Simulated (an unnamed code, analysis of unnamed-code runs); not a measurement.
## Reproducing a measured local vibrational mode: Li vacancy with H in LiTaO3

Aim: the local vibrational mode of the Li vacancy with H in LiTaO3, to be set beside the measurement. Set-up: PBE, 80-site cell, PBE lattice, 420 eV, k: the single point 1/4 1/4 1/4. The model is a cell of 80 host atoms with 1 Li taken out and 1 H put in. The frequencies come from force constants among the defect atom and its neighbours, with the masses of the isotopes named. A local or semilocal functional is the cheapest first rung.

Measured beforehand: O-H stretch, 1H: 3475 cm⁻¹, by FT-IR absorption (“Optical Properties of Mg, Fe, Co-Doped Near-Stoichiometric LiTaO3 Single Crystals”, 2012, pmc:5448910).

Main program and level: unnamed code; plane-wave PAW DFT, PBE; relaxation of all atoms of a defect supercell.

## (1) The starting structure

The cell holds 80 atoms: 15 Li, 16 Ta, 48 O and 1 H. Its edges and angles: a = 11.049 Å, b = 11.049 Å, c = 11.049 Å, α = 56.1°, β = 56.1°, γ = 56.1°. It derives from LiTaO3 (space group R3c). Nearest the centre at fractional (0.608, 0.608, 0.607): H80 at 1.08 Å, O65 at 2.07 Å, O56 at 2.08 Å, O37 at 2.08 Å, O68 at 2.28 Å, O39 at 2.28 Å, O60 at 2.29 Å, Ta3 at 3.00 Å.

The host's primitive cell comes from a first run (plane-wave PAW DFT, PBE; relaxation of the host's cell and atoms): vectors of 5.525, 5.525 and 5.525 Å. That is 10.83 Å³ an atom, 2.5 % over the diffraction cell's volume. The supercell is built on it.

## (2) Relaxation, charge 0

Every later number rests on the structure around the defect, so the atoms are relaxed at the host's lattice first.

File relax/input.yaml:

```yaml
relax:
  f_tol: 0.01
  max_steps: 80
  random_displacement: { amplitude: 0.02, seed: 990 }
crystal:
  lattice:
    - [5.1915499, 2.9973427, 9.28150884]
    - [-5.1915499, 2.9973427, 9.28150884]
    - [0.0, -5.9946855, 9.28150881]
  atoms:
    - { symbol: Li, position: [0.358739672, 0.358739672, 0.358739672] }
    - { symbol: Li, position: [0.108739672, 0.108739672, 0.108739672] }
    - { symbol: Ta, position: [0.499806677, 0.499806677, 0.499806677] }
    - { symbol: Ta, position: [0.249806677, 0.249806677, 0.249806677] }
    - { symbol: O, position: [0.136613304, 0.31876062, 0.440529727] }
    - { symbol: O, position: [0.31876062, 0.440529727, 0.136613304] }
    - { symbol: O, position: [0.440529727, 0.136613304, 0.31876062] }
    - { symbol: O, position: [0.190529727, 0.06876062, 0.386613304] }
    - { symbol: O, position: [0.386613304, 0.190529727, 0.06876062] }
    - { symbol: O, position: [0.06876062, 0.386613304, 0.190529727] }
    - { symbol: Li, position: [0.358739672, 0.358739672, 0.858739672] }
    - { symbol: Li, position: [0.108739672, 0.108739672, 0.608739672] }
    - { symbol: Ta, position: [0.499806677, 0.499806677, 0.999806677] }
    - { symbol: Ta, position: [0.249806677, 0.249806677, 0.749806677] }
    - { symbol: O, position: [0.136613304, 0.31876062, 0.940529727] }
    - { symbol: O, position: [0.31876062, 0.440529727, 0.636613304] }
    - { symbol: O, position: [0.440529727, 0.136613304, 0.81876062] }
    - { symbol: O, position: [0.190529727, 0.06876062, 0.886613304] }
    - { symbol: O, position: [0.386613304, 0.190529727, 0.56876062] }
    - { symbol: O, position: [0.06876062, 0.386613304, 0.690529727] }
    - { symbol: Li, position: [0.358739672, 0.858739672, 0.358739672] }
    - { symbol: Li, position: [0.108739672, 0.608739672, 0.108739672] }
    - { symbol: Ta, position: [0.499806677, 0.999806677, 0.499806677] }
    - { symbol: Ta, position: [0.249806677, 0.749806677, 0.249806677] }
    - { symbol: O, position: [0.136613304, 0.81876062, 0.440529727] }
    - { symbol: O, position: [0.31876062, 0.940529727, 0.136613304] }
    - { symbol: O, position: [0.440529727, 0.636613304, 0.31876062] }
    - { symbol: O, position: [0.190529727, 0.56876062, 0.386613304] }
    - { symbol: O, position: [0.386613304, 0.690529727, 0.06876062] }
    - { symbol: O, position: [0.06876062, 0.886613304, 0.190529727] }
    - { symbol: Li, position: [0.358739672, 0.858739672, 0.858739672] }
    - { symbol: Li, position: [0.108739672, 0.608739672, 0.608739672] }
    - { symbol: Ta, position: [0.499806677, 0.999806677, 0.999806677] }
    - { symbol: Ta, position: [0.249806677, 0.749806677, 0.749806677] }
    - { symbol: O, position: [0.136613304, 0.81876062, 0.940529727] }
    - { symbol: O, position: [0.31876062, 0.940529727, 0.636613304] }
    - { symbol: O, position: [0.440529727, 0.636613304, 0.81876062] }
    - { symbol: O, position: [0.190529727, 0.56876062, 0.886613304] }
    - { symbol: O, position: [0.386613304, 0.690529727, 0.56876062] }
    - { symbol: O, position: [0.06876062, 0.886613304, 0.690529727] }
    - { symbol: Li, position: [0.858739672, 0.358739672, 0.358739672] }
    - { symbol: Li, position: [0.608739672, 0.108739672, 0.108739672] }
    - { symbol: Ta, position: [0.999806677, 0.499806677, 0.499806677] }
    - { symbol: Ta, position: [0.749806677, 0.249806677, 0.249806677] }
    - { symbol: O, position: [0.636613304, 0.31876062, 0.440529727] }
    - { symbol: O, position: [0.81876062, 0.440529727, 0.136613304] }
    - { symbol: O, position: [0.940529727, 0.136613304, 0.31876062] }
    - { symbol: O, position: [0.690529727, 0.06876062, 0.386613304] }
    - { symbol: O, position: [0.886613304, 0.190529727, 0.06876062] }
    - { symbol: O, position: [0.56876062, 0.386613304, 0.190529727] }
    - { symbol: Li, position: [0.858739672, 0.358739672, 0.858739672] }
    - { symbol: Li, position: [0.608739672, 0.108739672, 0.608739672] }
    - { symbol: Ta, position: [0.999806677, 0.499806677, 0.999806677] }
    - { symbol: Ta, position: [0.749806677, 0.249806677, 0.749806677] }
    - { symbol: O, position: [0.636613304, 0.31876062, 0.940529727] }
    - { symbol: O, position: [0.81876062, 0.440529727, 0.636613304] }
    - { symbol: O, position: [0.940529727, 0.136613304, 0.81876062] }
    - { symbol: O, position: [0.690529727, 0.06876062, 0.886613304] }
    - { symbol: O, position: [0.886613304, 0.190529727, 0.56876062] }
    - { symbol: O, position: [0.56876062, 0.386613304, 0.690529727] }
    - { symbol: Li, position: [0.858739672, 0.858739672, 0.358739672] }
    - { symbol: Li, position: [0.608739672, 0.608739672, 0.108739672] }
    - { symbol: Ta, position: [0.999806677, 0.999806677, 0.499806677] }
    - { symbol: Ta, position: [0.749806677, 0.749806677, 0.249806677] }
    - { symbol: O, position: [0.636613304, 0.81876062, 0.440529727] }
    - { symbol: O, position: [0.81876062, 0.940529727, 0.136613304] }
    - { symbol: O, position: [0.940529727, 0.636613304, 0.31876062] }
    - { symbol: O, position: [0.690529727, 0.56876062, 0.386613304] }
    - { symbol: O, position: [0.886613304, 0.690529727, 0.06876062] }
    - { symbol: O, position: [0.56876062, 0.886613304, 0.190529727] }
    - { symbol: Li, position: [0.858739672, 0.858739672, 0.858739672] }
    - { symbol: Ta, position: [0.999806677, 0.999806677, 0.999806677] }
    - { symbol: Ta, position: [0.749806677, 0.749806677, 0.749806677] }
    - { symbol: O, position: [0.636613304, 0.81876062, 0.940529727] }
    - { symbol: O, position: [0.81876062, 0.940529727, 0.636613304] }
    - { symbol: O, position: [0.940529727, 0.636613304, 0.81876062] }
    - { symbol: O, position: [0.690529727, 0.56876062, 0.886613304] }
    - { symbol: O, position: [0.886613304, 0.690529727, 0.56876062] }
    - { symbol: O, position: [0.56876062, 0.886613304, 0.690529727] }
    - { symbol: H, position: [0.522608727, 0.623428304, 0.71761362] }
basis:
  ecutwfc: 420
  xc_grid: 2
hamiltonian:
  xc: pbe
kpoints:
  mp_grid: { grid: [1, 1, 1], shift: [0.25, 0.25, 0.25] }
scf:
  occupations: { method: fermi_dirac, width: 0.01 }
  max_iter: 120
output:
  forces: true
checkpoint:
  write: "../relax.run"
  compress: false
  write_wavefunctions: true
  write_every: 100000
```

Launch:

```console
$ dft run input.yaml --threads 4 --pin off --max-ram 7536MiB --backend cpu --events-out ev --progress --plain --runs-dir out
```

Numbers of over 12 decimals in the logs are rounded to 6 here.

What it wrote:

```text
[... repeated set-up lines and file paths are left out, and long positions are rounded to six places ...]
Engine: dft, x86_64-unknown-linux-gnu
Pseudopotentials: kind: paw
Pseudopotential: Li, paw, valence charge 3, recommended cutoff 420 eV (normal), Li.paw
Pseudopotential: Ta, paw, valence charge 13, recommended cutoff 420 eV (normal), Ta.paw
Pseudopotential: O, paw, valence charge 6, recommended cutoff 420 eV (normal), O.paw
Pseudopotential: H, paw, valence charge 1, recommended cutoff 420 eV (normal), H.paw
Functional definition: PBE
  parameter kappa = 0.804
  parameter beta = 0.066725
  exchange = pbe_x(kappa = kappa, mu = beta*pi^2/3)
  correlation = pbe_c(beta = beta)
Crystal: 80 atoms, lattice volume = 866.569 Å³
Basis set: ecut = 420 eV, 16993 PW (Γ), exchange–correlation on 150×150×150 points (8 copies of the dense FFT grid, shifted against one another)
Bands: 351, of which v1, the nominal top of the filled ones, is band 271 counted from 1 (270 counted from 0)
Symmetry: 1 space group operations
k-points: 1
Non-local potential: Li, projectors of the file, l = 0: 3, l = 1: 2, l = 2: 1
Non-local potential: Ta, projectors of the file, l = 0: 3, l = 1: 2, l = 2: 2, l = 3: 1
Non-local potential: O, projectors of the file, l = 0: 2, l = 1: 2, l = 2: 1
Non-local potential: H, projectors of the file, l = 0: 2, l = 1: 1
PAW form: soft (Blöchl's): semilocal exchange-correlation on the pseudo side does not see the compensation charge
PAW one-centre angular grid: Li, 110 points (default); XC on 64 Gauss nodes
PAW one-centre angular grid: Ta, 590 points (default); XC on 64 Gauss nodes
PAW one-centre angular grid: O, 110 points (default); XC on 64 Gauss nodes
PAW one-centre angular grid: H, 110 points (default); XC on 64 Gauss nodes
Initial density: superposition of atomic densities (neutral atoms: chi_scale 0, normalization atom), corrected by the library's trained network
Initial wavefunctions: pseudopotential atomic-orbital guess
Functional: x = pbe(κ = 0.804, μ = 0.219515), c = pbe(β = 0.066725)
SCF iter   1: F=—  HF=-189333.994113 eV  |F-HF|=—  |Δ(HF+E_count)|=         —  Δρ=1.81e-3  dr2=1.96e-2  ethr=1.77e-3  ⟨swp⟩=6.0  Hψ=1326  notcnv=0  defer=60
preconditioner: auto → Resta (q_TF=auto, 2.523 Å⁻¹)  ε∞=5.0  [insulator: Δε(μ)=3.621 eV  Ē_g=12.342 eV  σ=0.010 eV  W_gap=1.00  n_scr=234 (ndim 8)  ℏωp=24.7 eV  f_vac=0.022  D(μ)=0.00/eV (n_scr^D=0)  ε∞_Penn≈5.0]
SCF iter   2: F=—  HF=-189333.998437 eV  |F-HF|=—  |Δ(HF+E_count)|=   4.32e-3  Δρ=9.56e-4  dr2=4.27e-3  ethr=3.62e-6  ⟨swp⟩=3.0  Hψ=681  notcnv=0  defer=75
SCF iter   3: F=—  HF=-189334.003337 eV  |F-HF|=—  |Δ(HF+E_count)|=   4.90e-3  Δρ=4.15e-4  dr2=1.39e-3  ethr=7.87e-7  ⟨swp⟩=2.0  Hψ=472  notcnv=0  defer=75
SCF iter   4: F=—  HF=-189334.003849 eV  |F-HF|=—  |Δ(HF+E_count)|=   5.12e-4  Δρ=1.12e-4  dr2=1.08e-4  ethr=2.56e-7  ⟨swp⟩=2.0  Hψ=468  notcnv=0  defer=75
SCF iter   5: F=—  HF=-189334.003897 eV  |F-HF|=—  |Δ(HF+E_count)|=   4.76e-5  Δρ=5.53e-5  dr2=2.52e-5  ethr=1.98e-8  ⟨swp⟩=3.0  Hψ=469  notcnv=0  defer=75
SCF iter   6: F=—  HF=-189334.003902 eV  |F-HF|=—  |Δ(HF+E_count)|=   4.86e-6  Δρ=2.01e-5  dr2=3.37e-6  ethr=4.64e-9  ⟨swp⟩=3.0  Hψ=470  notcnv=0  defer=75
SCF iter   7: F=-189334.003904 eV  HF=-189334.003904 eV  |F-HF|=2.40e-7  |Δ(HF+E_count)|=   2.53e-6  Δρ=1.11e-5  dr2=9.86e-7  ethr=4.61e-10  ⟨swp⟩=4.0  Hψ=1037  notcnv=0
SCF 1 converged in 7 iterations: F = -189334.003904 eV  dr2 = 9.86e-7
  greatest PAW one-centre occupation: 1.000 electrons in one spin orbital (limit 2), on the Li atom at site 1 (counted from 0), in its partial waves of l = 0
relax step   1: F+E_penalty+E_count = -189334.00390406 eV  Δ(F+E_penalty+E_count) = +0.000e0 eV  max|allowed force component| = 2.509e0 eV/Å  Δτ_max = 0.0000 Å  (7 SCF iters, dr2 threshold 2.50e-6 eV, accepted)
[... the SCF cycles and remarks between the steps are left out from here to the last step ...]
relax step   2: F+E_penalty+E_count = -189334.73337524 eV  Δ(F+E_penalty+E_count) = -7.295e-1 eV  max|allowed force component| = 9.001e-1 eV/Å  Δτ_max = 0.1990 Å  (6 SCF iters, dr2 threshold 1.00e-4 eV, accepted)
relax step   3: F+E_penalty+E_count = -189334.83009949 eV  Δ(F+E_penalty+E_count) = -9.672e-2 eV  max|allowed force component| = 5.822e-1 eV/Å  Δτ_max = 0.0860 Å  (5 SCF iters, dr2 threshold 5.06e-5 eV, accepted)
relax step   4: F+E_penalty+E_count = -189334.88395110 eV  Δ(F+E_penalty+E_count) = -5.385e-2 eV  max|allowed force component| = 2.820e-1 eV/Å  Δτ_max = 0.0361 Å  (5 SCF iters, dr2 threshold 4.36e-5 eV, accepted)
relax step   5: F+E_penalty+E_count = -189334.90712921 eV  Δ(F+E_penalty+E_count) = -2.318e-2 eV  max|allowed force component| = 1.187e-1 eV/Å  Δτ_max = 0.0425 Å  (6 SCF iters, dr2 threshold 1.87e-5 eV, accepted)
relax step   6: F+E_penalty+E_count = -189334.90236306 eV  Δ(F+E_penalty+E_count) = +4.766e-3 eV  max|allowed force component| = 1.179e-1 eV/Å  Δτ_max = 0.1409 Å  (7 SCF iters, dr2 threshold 2.50e-6 eV, rejected (line search))
relax step   7: F+E_penalty+E_count = -189334.91663204 eV  Δ(F+E_penalty+E_count) = -9.503e-3 eV  max|allowed force component| = 5.720e-2 eV/Å  Δτ_max = 0.0279 Å  (9 SCF iters, accepted)
relax step   8: F+E_penalty+E_count = -189334.91724563 eV  Δ(F+E_penalty+E_count) = -6.136e-4 eV  max|allowed force component| = 3.531e-2 eV/Å  Δτ_max = 0.0131 Å  (7 SCF iters, dr2 threshold 5.80e-7 eV, accepted)
relax step   9: F+E_penalty+E_count = -189334.91751237 eV  Δ(F+E_penalty+E_count) = -2.667e-4 eV  max|allowed force component| = 1.492e-2 eV/Å  Δτ_max = 0.0081 Å  (7 SCF iters, dr2 threshold 2.89e-7 eV, accepted)
SCF iter   1: F=—  HF=-189334.917585 eV  |F-HF|=—  |Δ(HF+E_count)|=         —  Δρ=2.74e-4  dr2=6.34e-4  ethr=1.16e-6  ⟨swp⟩=4.0  Hψ=768  notcnv=0  defer=75
SCF iter   2: F=—  HF=-189334.917528 eV  |F-HF|=—  |Δ(HF+E_count)|=   5.63e-5  Δρ=1.49e-4  dr2=1.56e-4  ethr=1.17e-7  ⟨swp⟩=1.0  Hψ=404  notcnv=0  defer=75
SCF iter   3: F=—  HF=-189334.917490 eV  |F-HF|=—  |Δ(HF+E_count)|=   3.85e-5  Δρ=7.34e-5  dr2=5.91e-5  ethr=2.88e-8  ⟨swp⟩=2.0  Hψ=426  notcnv=0  defer=75
SCF iter   4: F=—  HF=-189334.917658 eV  |F-HF|=—  |Δ(HF+E_count)|=   1.68e-4  Δρ=1.64e-5  dr2=3.03e-6  ethr=1.09e-8  ⟨swp⟩=2.0  Hψ=420  notcnv=0  defer=75
SCF iter   5: F=—  HF=-189334.917658 eV  |F-HF|=—  |Δ(HF+E_count)|=   2.69e-7  Δρ=6.24e-6  dr2=3.10e-7  ethr=5.58e-10  ⟨swp⟩=2.0  Hψ=528  notcnv=0  defer=75
SCF iter   6: F=—  HF=-189334.917658 eV  |F-HF|=—  |Δ(HF+E_count)|=   1.22e-7  Δρ=4.82e-6  dr2=1.77e-7  ethr=1.85e-11  ⟨swp⟩=4.0  Hψ=1040  notcnv=0
SCF iter   7: F=-189334.917658 eV  HF=-189334.917658 eV  |F-HF|=6.81e-9  |Δ(HF+E_count)|=   1.46e-8  Δρ=9.30e-7  dr2=7.33e-9  ethr=1.85e-11  ⟨swp⟩=2.0  Hψ=974  notcnv=0
SCF 10 converged in 7 iterations: F = -189334.917658 eV  dr2 = 7.33e-9
relax step  10: F+E_penalty+E_count = -189334.91765827 eV  Δ(F+E_penalty+E_count) = -1.459e-4 eV  max|allowed force component| = 7.041e-3 eV/Å  Δτ_max = 0.0066 Å  (7 SCF iters, accepted)
NSCF: frozen V_eff on 1 k-points
the band table was solved once a step of the walk had ended and its energy, with any forces and stress, was formed, with the checks that follow a solve (1413 applications of the Hamiltonian). They found nothing against the state; [...]
SCF converged after 7 iterations
Free energy (F): -189334.917658 eV
Harris-Foulkes:  -189334.917658 eV  (|F-HF|=6.81e-9)
Internal energy: -189334.917658 eV  (E = F + TS)
E sigma→0 (E₀):  -189334.917658 eV
Fermi energy:    9.279226 eV
--- Per-component energies (eV) ---
  E_band       = -4861.899647
  E_kinetic    = 14567.260428
  E_local      = -32570.681063  (includes V_loc(G=0)·N_el)
  E_nonlocal   = 2032.742387
  E_hartree    = 11411.988165
  E_xc         = -7202.950432
  E_vxc        = -7995.790140  (∫ρ·V_xc dr)
  E_paw        = -142255.577846  (= ΣΔE_a)
  E_vpaw       = -3719.527934  (= ΣTr[D̂ρ^β])
  E_aug_tail   = 0.119753  (compensation charges beyond the density's cutoff)
  E_ewald      = -35317.819050
  E_smearing   = -0.000000  (= −TS)
  E_closure    = -0.000000  (closes the sum)
  Σ components = -189334.917658   (vs F -189334.917658, Δ=0.00e0)
--- Forces (eV/Å), atoms counted from 1 ---
  atom   1  Li     0.00065990     0.00194751    -0.00167162
  atom   2  Li    -0.00042496    -0.00055084     0.00192261
  [... 10 atoms left out ...]
  atom  13  Ta     0.00329937     0.00124904    -0.00493409
  [... 20 atoms left out ...]
  atom  34  Ta     0.00342065    -0.00195856     0.00445391
  [... 1 atom left out ...]
  atom  36  O      0.00187189    -0.00044944    -0.00132774
  atom  37  O      0.00310550     0.00503943    -0.00236886
  [... 1 atom left out ...]
  atom  39  O     -0.00050420    -0.00100036     0.00358624
  [... 16 atoms left out ...]
  atom  56  O     -0.00012139     0.00461907     0.00311524
  [... 3 atoms left out ...]
  atom  60  O     -0.00431418     0.00097988    -0.00476407
  [... 4 atoms left out ...]
  atom  65  O     -0.00325159     0.00013422     0.00121801
  [... 2 atoms left out ...]
  atom  68  O      0.00042900    -0.00091123    -0.00023358
  [... 11 atoms left out ...]
  atom  80  H     -0.00604523    -0.00202309    -0.00272334
  max |Σ_I F_I| component: 8.71e-6 eV/Å
--- Band table (eV) ---
  k-point 0: bands = ["-59.8342", "-59.7873", "-59.7631", "-59.7212", [... 343 left out ...] "17.4812", "17.4990", "17.5467", "17.5835"]
--- Relaxed structure (10 steps of the walk, 9 accepted, 0 SCFs on fresh bases) ---
  F+E_penalty+E_count = -189334.91765827 eV   max|allowed force component| = 7.041e-3 eV/Å
  atoms:
    - { symbol: Li, position: [0.351937, 0.355039, 0.370175] }
    - { symbol: Li, position: [0.113435, 0.106395, 0.104135] }
    [... 10 atoms left out ...]
    - { symbol: Ta, position: [0.503185, 0.487994, 1.017376] }
    [... 20 atoms left out ...]
    - { symbol: Ta, position: [0.244938, 0.753544, 0.744896] }
    [... 1 atom left out ...]
    - { symbol: O, position: [0.318396, 0.940086, 0.634050] }
    - { symbol: O, position: [0.449679, 0.636444, 0.811600] }
    [... 1 atom left out ...]
    - { symbol: O, position: [0.379490, 0.692950, 0.567410] }
    [... 16 atoms left out ...]
    - { symbol: O, position: [0.824403, 0.432269, 0.641639] }
    [... 3 atoms left out ...]
    - { symbol: O, position: [0.565414, 0.382391, 0.692616] }
    [... 4 atoms left out ...]
    - { symbol: O, position: [0.639214, 0.826357, 0.432282] }
    [... 2 atoms left out ...]
    - { symbol: O, position: [0.691534, 0.565597, 0.381764] }
    [... 11 atoms left out ...]
    - { symbol: H, position: [0.544339, 0.627166, 0.718761] }
```

Run time: 91 s. Hardware: 4 threads of Intel Xeon Platinum 8375C at 2.90GHz (Ice Lake), shared host; peak memory 2.1 GiB.

(Part 1 of 2 ends here.)

[Logs are printed without paths, hosts, clocks, repeated set-up lines and the standing remarks that a program may print on its own settings, such as how far it seeks lower states.]

[Hosts, paths, dates, database ids (printed as entryN), source tags and the programs' standing remarks are cut or masked in the printed files.]

[For some hosts the program warned that the k-mesh of the response run may be too coarse for force constants and the static dielectric constant; such warnings are not shown here.]
